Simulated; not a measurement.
# The substitutional impurity Zr_La in LaOF (P4/nmm) at charge +1

Aim: the structure, spin and electronic states of Zr_La in LaOF (P4/nmm) with charge +1. The model is a cell of 24 host atoms with 1 La taken out and 1 Zr put in.

Program: an electronic-structure code. Level of theory: plane-wave PAW DFT, r2SCAN; relaxation and single points of a defect supercell at fixed charge in a uniform background. Results are calculated unless marked as measured.

## 1. The structure

The cell holds 24 atoms: 7 La, 1 Zr, 8 O and 8 F. Its edges and angles: a = 8.196 Å, b = 8.196 Å, c = 8.196 Å, α = 120.3°, β = 120.3°, γ = 89.4°. It derives from LaOF (space group P4/nmm). Nearest the centre at fractional (0.358, 0.608, 0.250): Zr2 at 0.00 Å, O16 at 2.39 Å, O14 at 2.39 Å, O10 at 2.39 Å, O9 at 2.39 Å, F23 at 2.63 Å, F20 at 2.63 Å, F18 at 2.63 Å. The cell carries charge +1.

Screening for the image-charge correction: ε∞ = (3.78, 3.78, 3.33), ε0 = (17.99, 17.99, 12.96), computed on the host (DFPT, PBEsol, on the r2SCAN cell), and a cell off the functional's own equilibrium shifts the ionic part.

The cell's shortest repeat is 8.2 Å.

## 2. Geometry, r2SCAN

Random displacements of about 0.03 Å break the site symmetry at the start, so that the relaxation can reach a distorted minimum if there is one. Forces are taken at one point at (¼, ¼, ¼). The cell holds 1 electron fewer than the neutral one, with a uniform background that keeps it neutral on the whole.

qp1.relax/input.yaml

```yaml
crystal:
  lattice:
    - [-4.07681041, 4.07681041, 5.82537677]
    - [4.07681041, -4.07681041, 5.82537677]
    - [4.07681041, 4.07681041, -5.82537677]
  atoms:
    - { symbol: La, position: [0.35779291, 0.10779291, 0.75] }
    - { symbol: La, position: [0.35779291, 0.60779291, 0.25] }
    - { symbol: La, position: [0.85779291, 0.10779291, 0.25] }
    - { symbol: La, position: [0.85779291, 0.60779291, 0.75] }
    - { symbol: La, position: [0.39220709, 0.14220709, 0.25] }
    - { symbol: La, position: [0.39220709, 0.64220709, 0.75] }
    - { symbol: La, position: [0.89220709, 0.14220709, 0.75] }
    - { symbol: La, position: [0.89220709, 0.64220709, 0.25] }
    - { symbol: O, position: [0.25, 0.25, 0.0] }
    - { symbol: O, position: [0.25, 0.75, 0.5] }
    - { symbol: O, position: [0.75, 0.25, 0.5] }
    - { symbol: O, position: [0.75, 0.75, 0.0] }
    - { symbol: O, position: [0.0, 0.0, 0.5] }
    - { symbol: O, position: [0.0, 0.5, 0.0] }
    - { symbol: O, position: [0.5, 0.0, 0.0] }
    - { symbol: O, position: [0.5, 0.5, 0.5] }
    - { symbol: F, position: [0.25, 0.25, 0.5] }
    - { symbol: F, position: [0.25, 0.75, 0.0] }
    - { symbol: F, position: [0.75, 0.25, 0.0] }
    - { symbol: F, position: [0.75, 0.75, 0.5] }
    - { symbol: F, position: [0.0, 0.0, 0.0] }
    - { symbol: F, position: [0.0, 0.5, 0.5] }
    - { symbol: F, position: [0.5, 0.0, 0.5] }
    - { symbol: F, position: [0.5, 0.5, 0.0] }
  supercell: [1, 1, 1]
  defects: [{ substitution: { at: 1, symbol: Zr } }]
total_charge: 1
basis:
  ecutwfc: 500
  xc_grid: 2
hamiltonian:
  xc: r2scan
kpoints:
  mp_grid: { grid: [1, 1, 1], shift: [0.25, 0.25, 0.25] }
scf:
  occupations: { method: fixed }
  max_iter: 100
output:
  forces: true
  charged_corrections:
    epsilon: [3.78, 3.78, 3.33]
    static_epsilon: [17.99, 17.99, 12.96]
relax:
  f_tol: 0.02
  max_steps: 80
  random_displacement: { amplitude: 0.03, seed: 2387 }
checkpoint:
  write: "../qp1.relax.run"
  compress: false
  write_wavefunctions: true
  write_every: 100000
```

The run is started by

```
$ dft run input.yaml --threads 4 --pin off --max-ram 13189MiB --backend cpu --events-out ev --progress --plain --runs-dir out
```

Numbers of over 12 decimals in the logs are rounded to 6 here.

What it wrote:

```text
[... repeated set-up lines and file paths are left out, and long positions are rounded to six places ...]
Engine: dft, aarch64-unknown-linux-gnu
Pseudopotentials: kind: paw
Pseudopotential: La, paw, valence charge 11, recommended cutoff 500 eV (meta_gga), La.paw
Pseudopotential: Zr, paw, valence charge 12, recommended cutoff 500 eV (meta_gga), Zr.paw
Pseudopotential: O, paw, valence charge 6, recommended cutoff 500 eV (meta_gga), O.paw
Pseudopotential: F, paw, valence charge 7, recommended cutoff 500 eV (meta_gga), F.paw
Functional definition: r2SCAN
  parameter k0 = 0.174
  parameter k1 = 0.065
  parameter a1 = 4.9479
  exchange = r2scan_x(k0 = k0, k1 = k1, a1 = a1)
  correlation = r2scan_c
Crystal: 24 atoms, lattice volume = 387.280 Å³
Basis set: ecut = 500 eV, 9809 PW (Γ), exchange–correlation on 120×120×120 points (8 copies of the dense FFT grid, shifted against one another)
Bands: 120, of which v1, the nominal top of the filled ones, is band 96 counted from 1 (95 counted from 0)
Symmetry: 1 space group operations
k-points: 1
Non-local potential: La, projectors of the file, l = 0: 3, l = 1: 2, l = 2: 2, l = 3: 3
Non-local potential: Zr, projectors of the file, l = 0: 3, l = 1: 2, l = 2: 2, l = 3: 2
Non-local potential: O, projectors of the file, l = 0: 2, l = 1: 2, l = 2: 1
Non-local potential: F, projectors of the file, l = 0: 2, l = 1: 2, l = 2: 1
PAW form: soft (Blöchl's): semilocal exchange-correlation on the pseudo side does not see the compensation charge
PAW frozen core: La, regenerated for the run's functional (the file was generated under x = pbe(κ = 0.804, μ = 0.219515), c = pbe(β = 0.066725))
PAW frozen core: Zr, regenerated for the run's functional (the file was generated under x = pbe(κ = 0.804, μ = 0.219515), c = pbe(β = 0.066725))
PAW frozen core: O, regenerated for the run's functional (the file was generated under x = pbe(κ = 0.804, μ = 0.219515), c = pbe(β = 0.066725))
PAW frozen core: F, regenerated for the run's functional (the file was generated under x = pbe(κ = 0.804, μ = 0.219515), c = pbe(β = 0.066725))
PAW one-centre angular grid: La, 974 points (default); XC on 160 Gauss nodes
PAW one-centre angular grid: Zr, 590 points (default); XC on 160 Gauss nodes
PAW one-centre angular grid: O, 302 points (default); XC on 160 Gauss nodes
PAW one-centre angular grid: F, 302 points (default); XC on 160 Gauss nodes
Initial density: superposition of atomic densities (neutral atoms scaled as one to the charged cell's electrons: chi_scale 0, normalization atom), corrected by the library's trained network
Initial wavefunctions: pseudopotential atomic-orbital guess
Functional: x = r2scan, c = r2scan; τ floored in thin density (d = 2e-4 eV/Å³)
SCF iter   1: F=—  HF=-59137.466166 eV  |F-HF|=—  |Δ(HF+E_count)|=         —  Δρ=2.40e-2  dr2=2.62e0  dr2_τ=9.75e-1  ethr=1.77e-3  ⟨swp⟩=3.0  Hψ=350  notcnv=0  defer=22
preconditioner: auto → Resta (q_TF=auto, 2.427 Å⁻¹)  ε∞=3.9  [insulator: Δε(μ)=3.627 eV  Ē_g=14.427 eV  n_scr=96 (ndim 8)  ℏωp=24.6 eV  f_vac=0.076  ε∞_Penn≈3.9]
SCF iter   2: F=—  HF=-59137.460264 eV  |F-HF|=—  |Δ(HF+E_count)|=   5.90e-3  Δρ=9.05e-3  dr2=1.52e-1  dr2_τ=8.66e-2  ethr=1.36e-3  ⟨swp⟩=3.0  Hψ=219  notcnv=0  defer=22
SCF iter   3: F=—  HF=-59137.459838 eV  |F-HF|=—  |Δ(HF+E_count)|=   4.27e-4  Δρ=3.78e-3  dr2=4.39e-2  dr2_τ=3.72e-3  ethr=7.90e-5  ⟨swp⟩=3.0  Hψ=201  notcnv=0  defer=22
SCF iter   4: F=—  HF=-59137.460616 eV  |F-HF|=—  |Δ(HF+E_count)|=   7.79e-4  Δρ=2.45e-3  dr2=2.14e-2  dr2_τ=2.02e-3  ethr=2.28e-5  ⟨swp⟩=3.0  Hψ=182  notcnv=0  defer=22
SCF iter   5: F=—  HF=-59137.457385 eV  |F-HF|=—  |Δ(HF+E_count)|=   3.23e-3  Δρ=6.34e-4  dr2=1.27e-3  dr2_τ=1.21e-4  ethr=1.11e-5  ⟨swp⟩=3.0  Hψ=181  notcnv=0  defer=22
SCF iter   6: F=—  HF=-59137.456796 eV  |F-HF|=—  |Δ(HF+E_count)|=   5.89e-4  Δρ=2.04e-4  dr2=1.62e-4  dr2_τ=1.73e-5  ethr=6.59e-7  ⟨swp⟩=2.0  Hψ=218  notcnv=0  defer=22
SCF iter   7: F=—  HF=-59137.456820 eV  |F-HF|=—  |Δ(HF+E_count)|=   2.41e-5  Δρ=8.81e-5  dr2=2.70e-5  dr2_τ=3.68e-6  ethr=8.42e-8  ⟨swp⟩=2.0  Hψ=175  notcnv=0  defer=22
SCF iter   8: F=-59137.456826 eV  HF=-59137.456825 eV  |F-HF|=3.15e-7  |Δ(HF+E_count)|=   5.16e-6  Δρ=2.16e-5  dr2=2.22e-6  dr2_τ=1.29e-7  ethr=5.21e-9  ⟨swp⟩=4.0  Hψ=411  notcnv=0
SCF 1 converged in 8 iterations: F = -59137.456826 eV  dr2 = 2.22e-6
  greatest PAW one-centre occupation: 0.988 electrons in one spin orbital (limit 2), on the Zr atom at site 1 (counted from 0), in its partial waves of l = 0
relax step   1: F+E_penalty+E_count = -59137.45682568 eV  Δ(F+E_penalty+E_count) = +0.000e0 eV  max|allowed force component| = 3.683e0 eV/Å  Δτ_max = 0.0000 Å  (8 SCF iters, dr2 threshold 1.00e-5 eV, accepted)
[... the SCF cycles and remarks between the steps are left out from here to the last step ...]
relax step   2: F+E_penalty+E_count = -59139.66037974 eV  Δ(F+E_penalty+E_count) = -2.204e0 eV  max|allowed force component| = 6.649e-1 eV/Å  Δτ_max = 0.1949 Å  (7 SCF iters, dr2 threshold 1.00e-4 eV, accepted)
relax step   3: F+E_penalty+E_count = -59139.74238172 eV  Δ(F+E_penalty+E_count) = -8.200e-2 eV  max|allowed force component| = 1.686e-1 eV/Å  Δτ_max = 0.0514 Å  (5 SCF iters, dr2 threshold 2.76e-5 eV, accepted)
relax step   4: F+E_penalty+E_count = -59139.75139073 eV  Δ(F+E_penalty+E_count) = -9.009e-3 eV  max|allowed force component| = 5.120e-2 eV/Å  Δτ_max = 0.0242 Å  (6 SCF iters, dr2 threshold 1.78e-6 eV, accepted)
relax step   5: F+E_penalty+E_count = -59139.75307662 eV  Δ(F+E_penalty+E_count) = -1.686e-3 eV  max|allowed force component| = 5.872e-2 eV/Å  Δτ_max = 0.0123 Å  (6 SCF iters, accepted)
relax step   6: F+E_penalty+E_count = -59139.75356690 eV  Δ(F+E_penalty+E_count) = -4.903e-4 eV  max|allowed force component| = 1.947e-2 eV/Å  Δτ_max = 0.0052 Å  (5 SCF iters, accepted)
relax step   7: F+E_penalty+E_count = -59139.75373841 eV  Δ(F+E_penalty+E_count) = -1.715e-4 eV  max|allowed force component| = 3.385e-2 eV/Å  Δτ_max = 0.0185 Å  (7 SCF iters, accepted)
relax step   8: F+E_penalty+E_count = -59139.75586930 eV  Δ(F+E_penalty+E_count) = -2.131e-3 eV  max|allowed force component| = 2.039e-2 eV/Å  Δτ_max = 0.0250 Å  (7 SCF iters, accepted)
relax step   9: F+E_penalty+E_count = -59139.75678058 eV  Δ(F+E_penalty+E_count) = -9.113e-4 eV  max|allowed force component| = 2.151e-2 eV/Å  Δτ_max = 0.0081 Å  (6 SCF iters, accepted)
relax step  10: F+E_penalty+E_count = -59139.75932275 eV  Δ(F+E_penalty+E_count) = -2.542e-3 eV  max|allowed force component| = 2.829e-2 eV/Å  Δτ_max = 0.0192 Å  (7 SCF iters, accepted)
[...]
relax step  14: F+E_penalty+E_count = -59139.90066347 eV  Δ(F+E_penalty+E_count) = -3.178e-2 eV  max|allowed force component| = 2.380e-1 eV/Å  Δτ_max = 0.1884 Å  (7 SCF iters, dr2 threshold 1.13e-5 eV, accepted)
relax step  15: F+E_penalty+E_count = -59139.85220494 eV  Δ(F+E_penalty+E_count) = +4.846e-2 eV  max|allowed force component| = 6.845e-1 eV/Å  Δτ_max = 0.1383 Å  (7 SCF iters, dr2 threshold 4.51e-5 eV, rejected (line search))
relax step  16: F+E_penalty+E_count = -59139.92710624 eV  Δ(F+E_penalty+E_count) = -2.644e-2 eV  max|allowed force component| = 3.960e-2 eV/Å  Δτ_max = 0.0474 Å  (8 SCF iters, accepted)
SCF iter   1: F=—  HF=-59139.927434 eV  |F-HF|=—  |Δ(HF+E_count)|=         —  Δρ=3.50e-4  dr2=2.65e-4  dr2_τ=4.26e-3  ethr=1.28e-6  ⟨swp⟩=6.0  Hψ=257  notcnv=0  defer=22
SCF iter   2: F=—  HF=-59139.928044 eV  |F-HF|=—  |Δ(HF+E_count)|=   6.10e-4  Δρ=1.48e-4  dr2=5.29e-5  dr2_τ=6.03e-6  ethr=1.38e-7  ⟨swp⟩=2.0  Hψ=226  notcnv=0  defer=22
SCF iter   3: F=—  HF=-59139.927289 eV  |F-HF|=—  |Δ(HF+E_count)|=   7.55e-4  Δρ=4.13e-5  dr2=4.77e-6  dr2_τ=7.09e-7  ethr=2.75e-8  ⟨swp⟩=2.0  Hψ=189  notcnv=0  defer=20
SCF iter   4: F=—  HF=-59139.927290 eV  |F-HF|=—  |Δ(HF+E_count)|=   8.54e-7  Δρ=1.67e-5  dr2=8.51e-7  dr2_τ=1.14e-7  ethr=2.48e-9  ⟨swp⟩=2.0  Hψ=187  notcnv=0  defer=20
SCF iter   5: F=—  HF=-59139.927290 eV  |F-HF|=—  |Δ(HF+E_count)|=   3.74e-8  Δρ=5.91e-6  dr2=1.19e-7  dr2_τ=1.27e-8  ethr=4.43e-10  ⟨swp⟩=2.0  Hψ=189  notcnv=0  defer=20
SCF iter   6: F=-59139.927290 eV  HF=-59139.927290 eV  |F-HF|=9.04e-9  |Δ(HF+E_count)|=   2.82e-8  Δρ=2.40e-6  dr2=1.89e-8  dr2_τ=2.08e-9  ethr=5.21e-11  ⟨swp⟩=4.0  Hψ=411  notcnv=0
SCF 17 converged in 6 iterations: F = -59139.927290 eV  dr2 = 1.89e-8
relax step  17: F+E_penalty+E_count = -59139.92728956 eV  Δ(F+E_penalty+E_count) = -1.833e-4 eV  max|allowed force component| = 3.845e-3 eV/Å  Δτ_max = 0.0036 Å  (6 SCF iters, accepted)
NSCF: frozen V_eff on 1 k-points
the band table was solved once a step of the walk had ended and its energy, with any forces and stress, was formed, with the checks that follow a solve (758 applications of the Hamiltonian). They found nothing against the state; [...]
iter 1 solved again at ethr=1.01e-11 eV; its pass at ethr=3.10e-3 eV (dr2=1.94e-8 eV) is discarded
SCF iter   1: F=—  HF=-59139.927290 eV  |F-HF|=—  |Δ(HF+E_count)|=         —  Δρ=2.40e-6  dr2=1.89e-8  dr2_τ=2.08e-9  ethr=1.01e-11  ⟨swp⟩=1.0  Hψ=333  notcnv=0
SCF iter   2: F=-59139.927290 eV  HF=-59139.927290 eV  |F-HF|=5.31e-10  |Δ(HF+E_count)|=   1.19e-9  Δρ=9.42e-7  dr2=3.94e-9  dr2_τ=5.48e-10  ethr=9.84e-12  ⟨swp⟩=4.0  Hψ=309  notcnv=0
SCF 18 converged in 2 iterations: F = -59139.927290 eV  dr2 = 3.94e-9
NSCF: frozen V_eff on 1 k-points
the band table was solved once a step of the walk had ended and its energy, with any forces and stress, was formed, with the checks that follow a solve (533 applications of the Hamiltonian). They found nothing against the state; [...]
SCF converged after 2 iterations
Free energy (F): -59139.927290 eV
Harris-Foulkes:  -59139.927290 eV  (|F-HF|=5.31e-10)
Internal energy: -59139.927290 eV  (E = F + TS)
E sigma→0 (E₀):  -59139.927290 eV
Fermi energy:    7.381333 eV
--- Per-component energies (eV) ---
  E_band       = -691.415597
  E_kinetic    = 4737.394863
  E_local      = -10610.441671  (includes V_loc(G=0)·N_el)
  E_nonlocal   = 1693.665789
  E_hartree    = 3889.138385
  E_xc         = -2305.805601
  E_vxc        = -3114.637012  (∫ρ·V_xc dr)
  E_paw        = -43935.656272  (= ΣΔE_a)
  E_vpaw       = -1368.805025  (= ΣTr[D̂ρ^β])
  E_aug_tail   = 0.016443  (compensation charges beyond the density's cutoff)
  E_vtau       = 193.113679  (kinetic-family band-sum trace: ∫τ·v_τ [+ j·A + Jᵃ·Aᵃ] dr)
  E_ewald      = -12608.047409
  E_core_change = -0.191814  (= ΣΔE_core)
  E_smearing   = -0.000000  (= −TS)
  E_closure    = -0.000000  (closes the sum)
  E_deformation_potential = 17.785823  (in the stress; not in F)
  Σ components = -59139.927290   (vs F -59139.927290, Δ=0.00e0)
--- Forces (eV/Å), atoms counted from 1 ---
  atom   1  La    -0.00005287    -0.00003610    -0.00033658
  atom   2  Zr     0.00020110    -0.00029932    -0.00106159
  atom   3  La    -0.00029376     0.00029712     0.00227569
  atom   4  La     0.00030761     0.00011190    -0.00141516
  atom   5  La    -0.00199079     0.00128378    -0.00055820
  atom   6  La     0.00170973     0.00125782    -0.00034474
  atom   7  La    -0.00193180    -0.00127491    -0.00049867
  atom   8  La     0.00175319    -0.00124334    -0.00021542
  atom   9  O     -0.00216467    -0.00017529    -0.00318257
  atom  10  O      0.00179524     0.00015462    -0.00314249
  atom  11  O      0.00050899    -0.00013531    -0.00036701
  atom  12  O     -0.00046031     0.00000467    -0.00024784
  atom  13  O     -0.00012598     0.00170272    -0.00239266
  atom  14  O      0.00020501     0.00051673     0.00356430
  atom  15  O     -0.00018727    -0.00171909    -0.00246584
  atom  16  O      0.00051243    -0.00008197     0.00360157
  atom  17  F      0.00009645     0.00036398     0.00173729
  atom  18  F     -0.00013990    -0.00070470    -0.00246651
  atom  19  F      0.00007548    -0.00031381     0.00150981
  atom  20  F     -0.00009940     0.00079467    -0.00272911
  atom  21  F     -0.00012932     0.00004021     0.00181142
  atom  22  F      0.00005174     0.00005895     0.00166596
  atom  23  F      0.00050384     0.00004166    -0.00046719
  atom  24  F     -0.00025855     0.00002924    -0.00060067
  max |Σ_I F_I| component: 6.33e-3 eV/Å
--- Charged-cell corrections in eV (Makov–Payne, q = +1.000 e, ε = [17.990, 17.990, 12.960]) ---
  F (periodic)     = -59139.927290  (uncorrected; the corrections below are reported, never added to it)
  E_corr1          = +0.176712  (monopole, q²α_M/2ε̄L, of the cell on which ε is isotropic)
  F Makov-Payne    = -59139.750578  (F + E_corr1; no measured alignment; for a localised charge, not one spread in a band: unchecked)
  no potential alignment in this run, which stands beside a crystal: run the host's input off dft write-host-input, and read the two finished runs by dft place-levels (neither reads a slab, a wire or a sheet, whose cell leaves a vacuum)
--- Band table (eV) ---
  k-point 0: bands = ["-41.6237", "-23.1571", "-23.0701", "-23.0618", [... 112 left out ...] "13.3245", "13.3312", "13.3550", "13.3583"]
--- Relaxed structure (17 steps of the walk, 16 accepted, 0 SCFs on fresh bases) ---
  F+E_penalty+E_count = -59139.92728956 eV   max|allowed force component| = 3.845e-3 eV/Å
  atoms:
    - { symbol: La, position: [0.362071, 0.111947, 0.750046] }
    - { symbol: Zr, position: [0.337073, 0.586950, 0.250051] }
    - { symbol: La, position: [0.855849, 0.105735, 0.250047] }
    - { symbol: La, position: [0.858787, 0.608662, 0.750046] }
    - { symbol: La, position: [0.394714, 0.143482, 0.254960] }
    - { symbol: La, position: [0.394715, 0.639685, 0.751162] }
    - { symbol: La, position: [0.888697, 0.143483, 0.748940] }
    - { symbol: La, position: [0.888693, 0.639685, 0.245139] }
    - { symbol: O, position: [0.261381, 0.286002, 0.024796] }
    - { symbol: O, position: [0.261373, 0.736510, 0.475305] }
    - { symbol: O, position: [0.754386, 0.254273, 0.500060] }
    - { symbol: O, position: [0.754382, 0.754254, 3.6639392093088946e-5] }
    - { symbol: O, position: [0.004232, -0.005083, 0.509245] }
    - { symbol: O, position: [0.013580, 0.502777, 0.010725] }
    - { symbol: O, position: [0.485842, -0.005082, -0.009143] }
    - { symbol: O, position: [0.492215, 0.502773, 0.489358] }
    - { symbol: F, position: [0.227319, 0.249342, 0.477894] }
    - { symbol: F, position: [0.298890, 0.730911, 0.067898] }
    - { symbol: F, position: [0.771629, 0.249350, 0.022197] }
    - { symbol: F, position: [0.663178, 0.730914, 0.432180] }
    - { symbol: F, position: [0.010095, -0.020362, -0.030287] }
    - { symbol: F, position: [0.010094, 0.540308, 0.530381] }
    - { symbol: F, position: [0.513831, 0.054536, 0.540878] }
    - { symbol: F, position: [0.513840, 0.472863, -0.040807] }
```

Run time: 75 s. Hardware: 4 threads of Arm Neoverse V1, shared host; peak memory 0.85 GiB.

The steps of the relaxation:

```csv
step,energy less that of the first step (eV),largest force component (eV/Å)
1,0.0000,3.6833
2,-2.2036,0.6649
3,-2.2856,0.1686
4,-2.2946,0.0512
5,-2.2963,0.0587
6,-2.2967,0.0195
7,-2.2969,0.0338
8,-2.2990,0.0204
9,-2.3000,0.0215
10,-2.3025,0.0283
11,-2.3224,0.0556
12,-2.3911,0.1335
13,-2.4121,0.1192
14,-2.4438,0.2380
15,-2.3954,0.6845
16,-2.4703,0.0396
17,-2.4705,0.0038
```

Relaxation step 15 was tried and not accepted.

The atoms that moved most (Å, from the sites as typed, ahead of the random displacement, the mean shift of all atoms taken out):

```csv
atom,dx,dy,dz,length
F20,0.000,-0.553,-0.229,0.599
F18,0.000,0.553,-0.229,0.599
F24,-0.333,0.000,0.153,0.367
F23,0.333,0.000,0.153,0.366
F22,0.247,0.000,0.109,0.270
F21,-0.247,0.000,0.109,0.270
Zr2,0.000,0.000,-0.250,0.250
O9,0.202,0.000,0.124,0.237
```

Final coordinates:

```xyz
24
Lattice="-4.0768 4.0768 5.8254 4.0768 -4.0768 5.8254 4.0768 4.0768 -5.8254" Properties=species:S:1:pos:R:3 pbc="T T T"
La    2.0381    4.0775   -1.6080
Zr    2.0381    0.0007    3.9261
La   -2.0387    4.0775    4.1450
La    2.0381    4.0775    4.1791
La    0.0152    2.0636    1.6500
La    4.0610    2.0636    1.6500
La    0.0152    6.0914    1.6500
La   -0.0158    2.0145    7.4753
O     0.2015    0.0007    3.0443
O     3.8748    0.0007    3.0442
O    -0.0002    4.0775    2.9628
O    -0.0004    0.0007    8.7882
O     2.0381    2.1141   -2.9715
O     2.0381   -1.9506    2.9455
O    -2.0387    1.9641    2.8539
O     2.0381    1.9520    2.9455
F     2.0381    1.8585   -0.0072
F     2.0381   -1.4845    5.6034
F    -2.0387    2.2197    5.8183
F     2.0381    1.4858    5.6035
F    -0.2476    0.0007    0.1166
F     4.3238    0.0007    0.1166
F     0.3326    4.0775    0.1601
F    -0.3334    0.0007    5.9856
```

The largest force component ends at 0.0038 eV/Å, within the tolerance of 0.02 eV/Å. The energy fell by 2.47 eV, counted from the randomly displaced start.

Neighbours of Zr2 at the end:

```csv
atom,distance (Å)
O9,2.037
O10,2.037
O16,2.184
O14,2.184
F20,2.240
F18,2.240
F23,3.141
F24,3.141
```

(Part 1 of 2 ends here.)

[Logs are printed without paths, hosts, clocks, repeated set-up lines and the standing remarks that a program may print on its own settings, such as how far it seeks lower states.]

[Hosts, paths, dates, database ids (printed as entryN), source tags and the programs' standing remarks are cut or masked in the printed files.]

[A defect's name tells the site on which it was built; relaxed atoms can leave that site.]

[For some hosts the program warned that the k-mesh of the response run may be too coarse for force constants and the static dielectric constant; such warnings are not shown here.]
